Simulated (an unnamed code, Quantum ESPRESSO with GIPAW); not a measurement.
# Working through the 77Se shielding tensor of Cs2Se

A GIPAW calculation (PBEsol, plane-wave PAW, Quantum ESPRESSO with GIPAW in a patched development version; no macroscopic shape term) gives this shielding tensor, in ppm and Cartesian axes, for one Se site of Cs2Se (atom 5; bound to Cs11; site symmetry -6m2):

```
   1233.19        0.00        0.00
      0.00     1233.19        0.00
      0.00        0.00     1007.70
```

The cell is the P6_3/mmc form of a database entry, atoms relaxed, static and at 0 K, with no spin-orbit coupling beside its heavy atoms.

**Task.** Find the isotropic shielding, the principal values, span and skew, and the reduced anisotropy and asymmetry.

1. The isotropic value is a third of the trace: (1233.19 + 1233.19 + 1007.70) / 3 = 1158.0 ppm.

2. Line positions depend to first order on the symmetric part alone, (σ + σᵀ)/2, which here differs from the tensor by rounding at most. Less the isotropic value it is

```
     75.16        0.00        0.00
      0.00       75.16        0.00
      0.00        0.00     -150.33
```

3. For this traceless matrix D, let p = tr(D²)/6 = 5650 and q = det(D)/2 = -424637. With φ = arccos(q / p^(3/2)) / 3 = 60.00°, the eigenvalues are 2√p cos(φ + 120°·m): 75.2, 75.2 and -150.3. So σ11 = 1007.7, σ22 = 1233.2 and σ33 = 1233.2 ppm.

4. Span Ω = σ33 − σ11 = 225.5 ppm. Skew κ = 3(σ_iso − σ22)/Ω = -1.00.

5. In the Haeberlen order, zz is the value farthest from σ_iso (1007.7), yy the nearest (1233.2). The reduced anisotropy is σ_zz − σ_iso = -150.3 ppm and η = (σ_yy − σ_xx)/(σ_zz − σ_iso) = 0.00. η = 0 and κ = ±1 follow from the axis through the site.

6. From the shielding alone, a static powder pattern of a rigid site is 225.5 ppm wide, with its peak 0.0 ppm from the most shielded edge.

Wall times in the study that this comes from, which may hold more runs than are used here (PBEsol, Cs2Se, 6 atoms, k-mesh 5×5×4, cutoff 65 Ry), all on 4 MPI ranks of Intel Xeon Platinum 8375C at 2.90GHz (Ice Lake), shared host:

| program | run | wall time |
| --- | --- | --- |
| Quantum ESPRESSO's pw.x | SCF | 62 s |
| Quantum ESPRESSO's gipaw.x | NMR shieldings | 20 min |

Each time is that of one step. Some steps read the files of earlier runs, which need not all be listed here.

[Banner, clock, file and message-heading lines were taken out of the pw.x and gipaw.x logs.]

[Logs are printed without paths, hosts, clocks, repeated set-up lines and the standing remarks that a program may print on its own settings, such as how far it seeks lower states.]

[Hosts, paths, dates, database ids (printed as entryN), source tags and the programs' standing remarks are cut or masked in the printed files.]

[This study's Quantum ESPRESSO runs used a patched development version (8.0dev).]
